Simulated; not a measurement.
# Preparing GaP (F-43m) as a host crystal

Aim: the runs on the perfect crystal GaP (F-43m) that a defect calculation needs first.

Program: an electronic-structure code. Level of theory: plane-wave PAW DFT, r2SCAN; relaxation of the host's cell and atoms; PAW set soft_1, in the first sound run; inputs show where later runs differ. Results are calculated unless marked as measured.

## 1. The structure

Symmetry: F-43m, No. 216, cubic system. Conventional cell: a = 5.452 Å, b = 5.452 Å, c = 5.452 Å, α = 90.00°, β = 90.00°, γ = 90.00°. Nearest to Ga lie 4 P at 2.36 Å. P has 4 Ga at 2.36 Å nearest. Farther neighbours are not listed.

## 2. Host cell relaxation

Cell and atoms are relaxed together, until forces and stress fall under their thresholds.

Input file cell/input.yaml:

```yaml
crystal:
  lattice:
    - [0.0, 2.7258125, 2.7258125]
    - [2.7258125, 0.0, 2.7258125]
    - [2.7258125, 2.7258125, 0.0]
  atoms:
    - { symbol: Ga, position: [0.0, 0.0, 0.0] }
    - { symbol: P, position: [0.75, 0.75, 0.75] }
basis:
  ecutwfc: 500
  xc_grid: 2
hamiltonian:
  xc: r2scan
  pseudopotentials: { kind: paw, paw: { folder: soft_1 } }
kpoints:
  mp_grid: { grid: [9, 9, 9] }
scf:
  occupations: { method: fixed }
  max_iter: 100
relax:
  f_tol: 0.005
  max_steps: 60
  cell: {}
output:
  forces: true
  stress: true
checkpoint:
  write: "../cell.run"
  compress: false
  write_wavefunctions: false
  write_every: 100000
```

Command:

```
> dft run input.yaml --threads 32 --pin off --max-ram 84787MiB --backend cuda --events-out ev --progress --plain --runs-dir out --max-vram 78GiB
```

Numbers of over 12 decimals in the logs are rounded to 6 here.

Log:

```text
[... repeated set-up lines and file paths are left out, and long positions are rounded to six places ...]
Engine: dft, aarch64-unknown-linux-gnu
Pseudopotentials: kind: paw
Pseudopotential: Ga, paw, valence charge 13, recommended cutoff 500 eV (meta_gga), soft_1/Ga.paw
Pseudopotential: P, paw, valence charge 5, recommended cutoff 500 eV (meta_gga), soft_1/P.paw
Functional definition: r2SCAN
  parameter k0 = 0.174
  parameter k1 = 0.065
  parameter a1 = 4.9479
  exchange = r2scan_x(k0 = k0, k1 = k1, a1 = a1)
  correlation = r2scan_c
device memory: the entry about to start is reckoned to put 1.1 GiB on a device that reports 172.7 GiB free (of which the cap on the GPU budget leaves the run 78.0 GiB)
GPU FFT provider: cuFFT
GPU libraries: cuBLAS 13.8.1, cuFFT 12.4.0, cuSOLVER 12.3.2
GPU matrix products: emulated (plane waves: as basis.precision tells), large ones in fixed point in workspaces of 1.00 GiB
Crystal: 2 atoms, lattice volume = 40.506 Å³
Basis set: ecut = 500 eV, 965 PW (Γ), exchange–correlation on 60×60×60 points (8 copies of the dense FFT grid, shifted against one another)
Bands: 13, of which v1, the nominal top of the filled ones, is band 9 counted from 1 (8 counted from 0)
Symmetry: 24 space group operations
Space group: F-43m (ITA 216), of the structure as read, at distance tolerance 3.4e-5 Å
k-points: 35 of 729 (time reversal used)
Non-local potential: Ga, projectors of the file, l = 0: 2, l = 1: 2, l = 2: 3, l = 3: 1
Non-local potential: P, projectors of the file, l = 0: 2, l = 1: 2, l = 2: 1
PAW form: soft (Blöchl's): semilocal exchange-correlation on the pseudo side does not see the compensation charge
PAW frozen core: Ga, regenerated for the run's functional (the file was generated under x = pbe(κ = 0.804, μ = 0.219515), c = pbe(β = 0.066725))
PAW frozen core: P, regenerated for the run's functional (the file was generated under x = pbe(κ = 0.804, μ = 0.219515), c = pbe(β = 0.066725))
PAW one-centre angular grid: Ga, 590 points (default); XC on 160 Gauss nodes
PAW one-centre angular grid: P, 302 points (default); XC on 160 Gauss nodes
Initial density: superposition of atomic densities (chi_scale 0.1, normalization cell, long waves kept (reshape's long-wave potential 0.00 eV rms))
Initial wavefunctions: pseudopotential atomic-orbital guess
GPU buffer pool allocated for 27000 grid points (all kernels)
GPU transforms: local potential and band sums: pruned to the plane-wave sphere, on 30×30×30
Functional: x = r2scan, c = r2scan; τ floored in thin density (d = 2e-4 eV/Å³)
SCF iter   1: F=—  HF=-4550.487017 eV  |Δ(HF+E_count)|=         —  Δρ=5.00e-2  dr2=6.68e-1  dr2_τ=1.70e-2  Hψ=2442
preconditioner: auto → none  [insulator: Δε(μ)=2.106 eV  Ē_g=16.230 eV  n_scr=14 (ndim 8)  ℏωp=24.8 eV  f_vac=0.000  ε∞_Penn≈3.3]
SCF iter   2: F=—  HF=-4550.468017 eV  |Δ(HF+E_count)|=   1.90e-2  Δρ=2.32e-2  dr2=1.07e-1  dr2_τ=8.48e-4  Hψ=844
SCF iter   3: F=—  HF=-4550.491845 eV  |Δ(HF+E_count)|=   2.38e-2  Δρ=5.32e-3  dr2=8.04e-3  dr2_τ=4.21e-4  Hψ=537
SCF iter   4: F=—  HF=-4550.491161 eV  |Δ(HF+E_count)|=   6.84e-4  Δρ=8.18e-4  dr2=1.40e-4  dr2_τ=1.82e-6  Hψ=659
SCF iter   5: F=—  HF=-4550.491098 eV  |Δ(HF+E_count)|=   6.26e-5  Δρ=1.88e-4  dr2=1.48e-5  dr2_τ=2.49e-7  Hψ=846
SCF iter   6: F=—  HF=-4550.491118 eV  |Δ(HF+E_count)|=   2.00e-5  Δρ=7.10e-5  dr2=2.52e-6  dr2_τ=1.21e-8  Hψ=763
SCF iter   7: F=-4550.491117 eV  HF=-4550.491117 eV  |Δ(HF+E_count)|=   8.38e-7  Δρ=1.23e-5  dr2=9.19e-8  dr2_τ=3.05e-10  Hψ=2129
SCF 1 converged in 7 iterations: F = -4550.491117 eV  dr2 = 9.19e-8
  greatest PAW one-centre occupation: 0.993 electrons in one spin orbital (limit 2), on the Ga atom at site 0 (counted from 0), in its partial waves of l = 2
relax step   1: F+E_penalty+E_count = -4550.49111727 eV  Δ(F+E_penalty+E_count) = +0.000e0 eV  max|allowed force component| = 1.295e-16 eV/Å  Δτ_max = 0.0000 Å  P = +0.006 GPa  Ω = 40.506 Å³  (7 SCF iters, dr2 threshold 1.00e-7 eV, accepted)
Initial density: handed on by an earlier stage of this run
Initial wavefunctions: pseudopotential atomic-orbital guess (no wavefunctions were taken with the density)
iter 1 solved again at ethr=1.41e-6 eV; its pass at ethr=3.10e-3 eV (dr2=2.55e-4 eV) is discarded
SCF iter   1: F=—  HF=-4550.491092 eV  |Δ(HF+E_count)|=         —  Δρ=1.19e-5  dr2=7.43e-8  dr2_τ=3.16e-10  Hψ=3638
eigensolver tolerance schedule: the retry pair's looser diagonalisation over-reported the residual by 3426.52 of it (diagonalisation noise at an unbounded share of the residual, at the tolerance the schedule requests for it); [...]
SCF iter   2: F=—  HF=-4550.491117 eV  |Δ(HF+E_count)|=   2.52e-5  Δρ=8.08e-6  dr2=9.52e-9  dr2_τ=3.52e-10  Hψ=1081
SCF iter   3: F=—  HF=-4550.491117 eV  |Δ(HF+E_count)|=  5.09e-11  Δρ=3.35e-6  dr2=1.77e-9  dr2_τ=4.58e-11  Hψ=649
SCF iter   4: F=—  HF=-4550.491117 eV  |Δ(HF+E_count)|=   2.26e-9  Δρ=1.16e-6  dr2=2.18e-10  dr2_τ=2.80e-12  Hψ=774
SCF iter   5: F=-4550.491117 eV  HF=-4550.491117 eV  |Δ(HF+E_count)|=  8.73e-11  Δρ=1.70e-7  dr2=4.49e-12  dr2_τ=9.94e-14  Hψ=3588
SCF 2 converged in 5 iterations: F = -4550.491117 eV  dr2 = 4.49e-12
relax step   2: F+E_penalty+E_count = -4550.49111736 eV  Δ(F+E_penalty+E_count) = -8.316e-8 eV  max|allowed force component| = 1.295e-16 eV/Å  Δτ_max = 0.0000 Å  P = +0.006 GPa  Ω = 40.506 Å³  stress off target by 6.22e-3 GPa  SCF on the basis re-selected at this cell (its energy is not comparable with the rows above)  (5 SCF iters)
basis re-selected at this cell: Δ(F+E_penalty+E_count) = -8.316e-8 eV, ΔP = +0.000 GPa vs the last step (what re-selecting the basis moved, of the pressure what is left beyond the Pulay correction that the steps carried, after the strain that the cell walked [...]
SCF converged after 5 iterations
Free energy (F): -4550.491117 eV
Harris-Foulkes:  -4550.491117 eV  (|F-HF|=1.82e-12)
Internal energy: -4550.491117 eV  (E = F + TS)
E sigma→0 (E₀):  -4550.491117 eV
Fermi energy:    6.875439 eV
--- Per-component energies (eV) ---
  E_band       = -67.879847
  E_kinetic    = 180.066707
  E_local      = -1678.140361  (includes V_loc(G=0)·N_el)
  E_nonlocal   = -59.009173
  E_hartree    = 1018.548268
  E_xc         = -125.718703
  E_vxc        = -123.117283  (∫ρ·V_xc dr)
  E_paw        = -2573.119914  (= ΣΔE_a)
  E_vpaw       = -430.670609  (= ΣTr[D̂ρ^β])
  E_aug_tail   = 0.000030  (compensation charges beyond the density's cutoff)
  E_vtau       = 5.894370  (kinetic-family band-sum trace: ∫τ·v_τ [+ j·A + Jᵃ·Aᵃ] dr)
  E_ewald      = -1312.374066
  E_core_change = -0.743908  (= ΣΔE_core)
  E_smearing   = -0.000000  (= −TS)
  E_closure    = -0.000000  (closes the sum)
  Σ components = -4550.491117   (vs F -4550.491117, Δ=0.00e0)
--- Forces (eV/Å), atoms counted from 1 ---
  atom   1  Ga     0.00000000    -0.00000000    -0.00000000
  atom   2  P      0.00000000     0.00000000     0.00000000
  max |Σ_I F_I| component: 3.33e-16 eV/Å
--- Stress (GPa, compression-positive) ---
        0.006220       0.000000      -0.000000
        0.000000       0.006220       0.000000
       -0.000000       0.000000       0.006220
  P = ⅓ Tr σ = 0.0062 GPa (0.062 kbar)
--- Band table (eV; the first three rows and the last of 35) ---
  k-point 0: bands = ["-8.0976", "-8.0976", "-8.0976", "-7.9858", [... 5 left out ...] "9.2367", "11.0498", "11.0498", "11.0498"]
  k-point 1: bands = ["-8.1109", "-8.0936", "-8.0936", "-7.9859", [... 5 left out ...] "9.7575", "11.3487", "11.3487", "11.5605"]
  [... further k-points left out ...]
--- Relaxed structure (1 steps of the walk, 1 accepted, 1 SCFs on fresh bases) ---
  F+E_penalty+E_count = -4550.49111736 eV   max|allowed force component| = 1.295e-16 eV/Å   (the final SCF, on the basis selected at the relaxed cell)
  cell:  # Å, volume = 40.5059 Å³
    - [0.0, 2.7258125, 2.7258125]
    - [2.7258125, 0.0, 2.7258125]
    - [2.7258125, 2.7258125, 0.0]
  atoms:
    - { symbol: Ga, position: [0.0, 0.0, 0.0] }
    - { symbol: P, position: [0.75, 0.75, 0.75] }
```

The job ended after 1.6 s (1 × NVIDIA GB200 with 32 threads of Arm Neoverse V2, shared host; peak memory 1 GiB; 4.3 s of CPU time).

Little changed from the start: no atom moved by 0.005 Å and no cell edge by 0.1 %.

This step gave:

| Item | Value |
| --- | --- |
| pressure | 0.006220 GPa |

## 3. Dielectric tensors of the host

The response to a uniform electric field gives the electronic dielectric tensor.

This step: plane-wave PAW DFPT, PBEsol; dielectric tensors, Born charges and zone-centre modes of the host; PAW set soft_1.

Input file eps/input.yaml:

```yaml
crystal:
  lattice:
    - [0.0, 2.7258125, 2.7258125]
    - [2.7258125, 0.0, 2.7258125]
    - [2.7258125, 2.7258125, 0.0]
  atoms:
    - { symbol: Ga, position: [0.0, 0.0, 0.0] }
    - { symbol: P, position: [0.75, 0.75, 0.75] }
basis:
  ecutwfc: 420
hamiltonian:
  xc: pbesol
  pseudopotentials: { kind: paw, paw: { folder: soft_1 }, xc_functional: pbe }
kpoints:
  mp_grid: { grid: [8, 8, 8] }
scf:
  occupations: { method: fixed }
  max_iter: 100
phonons:
  method: dfpt
  dielectric: true
  rigid_motions: translations
```

Log:

```text
[...]
GPU FFT provider: cuFFT
GPU libraries: cuBLAS 13.8.1, cuFFT 12.4.0, cuSOLVER 12.3.2
[...]
Crystal: 2 atoms, lattice volume = 40.506 Å³
Basis set: ecut = 420 eV, 749 PW (Γ), exchange–correlation on 54×54×54 points (8 copies of the dense FFT grid, shifted against one another)
Bands: 13, of which v1, the nominal top of the filled ones, is band 9 counted from 1 (8 counted from 0)
Symmetry: 24 space group operations
k-points: 95 of 512 (irreducible under 4 space group operations, time reversal used)
[...]
GPU buffer pool allocated for 19683 grid points (all kernels)
[...]
SCF iter   1: F=—  HF=-4484.212438 eV  |Δ(HF+E_count)|=         —  Δρ=4.46e-2  dr2=6.19e-1  Hψ=6684
[...]
SCF iter   8: F=-4484.058270 eV  HF=-4484.058270 eV  |Δ(HF+E_count)|=   2.79e-9  Δρ=2.56e-7  dr2=1.70e-11  Hψ=11144
SCF 1 converged in 8 iterations: F = -4484.058270 eV  dr2 = 1.70e-11
[...]
the response reads at least the filled bands of the reference SCF and the lowest empty band at each k-point, and that SCF's band table does not vouch for those bands. The notice of the band table in this run's record says why
DFPT response loops at Γ: preconditioner auto → none (the input reference at scf.mixing.eps_inf says where Resta's filter doesn't serve); β = 0.50; Broyden in place of MSR1
── the response to a field inside a basis, on 10×10×10 k-points: an SCF that follows is theirs, and a resumed run solves both again ──
Bands: 10, of which v1, the nominal top of the filled ones, is band 9 counted from 1 (8 counted from 0)
k-points: 110
[...]
Eigensolver: Dense (110 Hₖ)
SCF iter   1: F=—  HF=-4484.060196 eV  |Δ(HF+E_count)|=         —  Δρ=1.60e-4  dr2=9.31e-6
[...]
SCF iter   4: F=-4484.060193 eV  HF=-4484.060193 eV  |Δ(HF+E_count)|=   6.38e-8  Δρ=7.84e-6  dr2=2.19e-8
SCF 1 converged in 4 iterations: F = -4484.060193 eV  dr2 = 2.19e-8
[...]
WARN: field response: ε∞ stands inside a basis, on 10×10×10 points; [...]
SCF converged after 8 iterations
Free energy (F): -4484.058270 eV
[...]
Internal energy: -4484.058270 eV  (E = F + TS)
E sigma→0 (E₀):  -4484.058270 eV
Fermi energy:    6.973867 eV
[...]
--- Band table (eV; the first three rows and the last of 95) ---
[...]
[... further k-points left out ...]
--- Phonons (Γ-DFPT): 2 representative perturbations + reference, on 95 of 512 k-points (Σ response iterations 12) ---
  k mesh reduced under 4 symmetry operations, with k and −k counted as one. Each operation leaves every solved perturbation unchanged. A smaller set is not considered because the run solves the response to a homogeneous field
  ASR residual: 2.452e-4 → 0.000e0 eV/Å²; symmetrization residual: 9.352e-7 eV/Å²
  ASR residual per site (eV/Å²): 2.45e-4 9.22e-5
  Γ frequencies (cm⁻¹): 0.00 0.00 0.00 354.06 354.06 354.06
  ε∞ (high-frequency dielectric tensor):
       10.681431     0.000000    -0.000000
        0.000000    10.681431     0.000000
       -0.000000     0.000000    10.681431
  ε⁰ (static dielectric tensor: ions relaxed, cell fixed):
       12.715333     0.000000     0.000000
        0.000000    12.715333     0.000000
        0.000000     0.000000    12.715333
  ε⁰ − ε∞ (ionic part):
        2.033902    -0.000000     0.000000
       -0.000000     2.033902    -0.000000
        0.000000    -0.000000     2.033902
  softest optical mode at Γ: 354.06 cm⁻¹; the repairs (sum rule, projections) moved no ω² at Γ by more than (1.00 cm⁻¹)²
  Born effective charges Z* (e; rows j = field, columns β = displacement):
    site 0:
         2.12159   -0.00000    0.00000
         0.00000    2.12159    0.00000
         0.00000    0.00000    2.12159
    site 1:
        -2.12159    0.00000   -0.00000
        -0.00000   -2.12159   -0.00000
        -0.00000   -0.00000   -2.12159
  Z* charge neutrality: 1.565e-4 e pre-enforcement
  solved inside a basis spanned on kpoints, on 10×10×10 k-points transformed towards the longest dipole: ε∞ is read to err by 2.9e-2, Z* by 1.4e-2 e (field_mesh: kpoints solves on kpoints); Z* is corrected for what the basis lacks
  optical modes at Γ without the LO–TO term, one row a degenerate level:
      ω (cm⁻¹)  modes    IR ((D/Å)²/amu)
        354.06      3            14.5262
  optical modes at Γ + LO–TO along q̂ = [1.0000, 0.0000, 0.0000]:
      ω (cm⁻¹)  modes    IR ((D/Å)²/amu)
        354.06      2             9.6842
        386.30      1             4.8421
  optical modes at Γ + LO–TO along q̂ = [0.0000, 1.0000, 0.0000]:
      ω (cm⁻¹)  modes    IR ((D/Å)²/amu)
        354.06      2             9.6842
        386.30      1             4.8421
  optical modes at Γ + LO–TO along q̂ = [0.0000, 0.0000, 1.0000]:
      ω (cm⁻¹)  modes    IR ((D/Å)²/amu)
        354.06      2             9.6842
        386.30      1             4.8421
```

Wall time 6 s (1 × NVIDIA GB200 with 32 threads); peak memory 1.4 GiB.

Electronic dielectric tensor:

```
10.68  0.00  0.00
 0.00 10.68  0.00
 0.00  0.00 10.68
```

Static dielectric tensor:

```
12.72  0.00  0.00
 0.00 12.72  0.00
 0.00  0.00 12.72
```

The electronic dielectric tensor is isotropic, 10.68. The static dielectric tensor is isotropic, 12.72.

## 4. Host on a dense mesh

This step: plane-wave PAW DFT, r2SCAN; single point of the defect-free host, a test of the k-point sampling; PAW set soft_1.

Input file dense/input.yaml:

```yaml
crystal:
  lattice:
    - [0.0, 2.7258125, 2.7258125]
    - [2.7258125, 0.0, 2.7258125]
    - [2.7258125, 2.7258125, 0.0]
  atoms:
    - { symbol: Ga, position: [0.0, 0.0, 0.0] }
    - { symbol: P, position: [0.75, 0.75, 0.75] }
basis:
  ecutwfc: 500
  xc_grid: 2
hamiltonian:
  xc: r2scan
  pseudopotentials: { kind: paw, paw: { folder: soft_1 } }
kpoints:
  mp_grid: { grid: [9, 9, 9] }
scf:
  occupations: { method: fermi_dirac, width: 0.01 }
  max_iter: 100
  lower_state_search: "off"
checkpoint:
  write: "../dense.run"
  compress: false
  write_wavefunctions: false
  write_every: 100000
```

Log:

```text
[...]
GPU FFT provider: cuFFT
GPU libraries: cuBLAS 13.8.1, cuFFT 12.4.0, cuSOLVER 12.3.2
[...]
Crystal: 2 atoms, lattice volume = 40.506 Å³
Basis set: ecut = 500 eV, 965 PW (Γ), exchange–correlation on 60×60×60 points (8 copies of the dense FFT grid, shifted against one another)
Bands: 13, of which v1, the nominal top of the filled ones, is band 9 counted from 1 (8 counted from 0)
Symmetry: 24 space group operations
[...]
k-points: 35 of 729 (time reversal used)
[...]
GPU buffer pool allocated for 27000 grid points (all kernels)
[...]
SCF iter   1: F=-4550.404312 eV  HF=-4550.486929 eV  |Δ(HF+E_count)|=         —  Δρ=5.00e-2  dr2=6.68e-1  dr2_τ=1.70e-2  Hψ=3359
[...]
SCF iter   8: F=-4550.491117 eV  HF=-4550.491117 eV  |Δ(HF+E_count)|=   4.21e-8  Δρ=1.35e-6  dr2=1.19e-9  dr2_τ=5.69e-12  Hψ=1060
SCF 1 converged in 8 iterations: F = -4550.491117 eV  dr2 = 1.19e-9
[...]
SCF converged after 8 iterations
Free energy (F): -4550.491117 eV
[...]
Internal energy: -4550.491117 eV  (E = F + TS)
E sigma→0 (E₀):  -4550.491117 eV
Fermi energy:    7.798732 eV
[...]
```

It took 1 s on 1 × NVIDIA GB200 with 32 threads; peak memory 0.97 GiB; 2.1 s of CPU time.

[end of part 1 of 2]

[Logs are printed without paths, hosts, clocks, repeated set-up lines and the standing remarks that a program may print on its own settings, such as how far it seeks lower states.]

[Hosts, paths, dates, database ids (printed as entryN), source tags and the programs' standing remarks are cut or masked in the printed files.]

[Runs of the host that timed out are not shown.]

[For some hosts the program warned that the k-mesh of the response run may be too coarse for force constants and the static dielectric constant; such warnings are not always shown.]
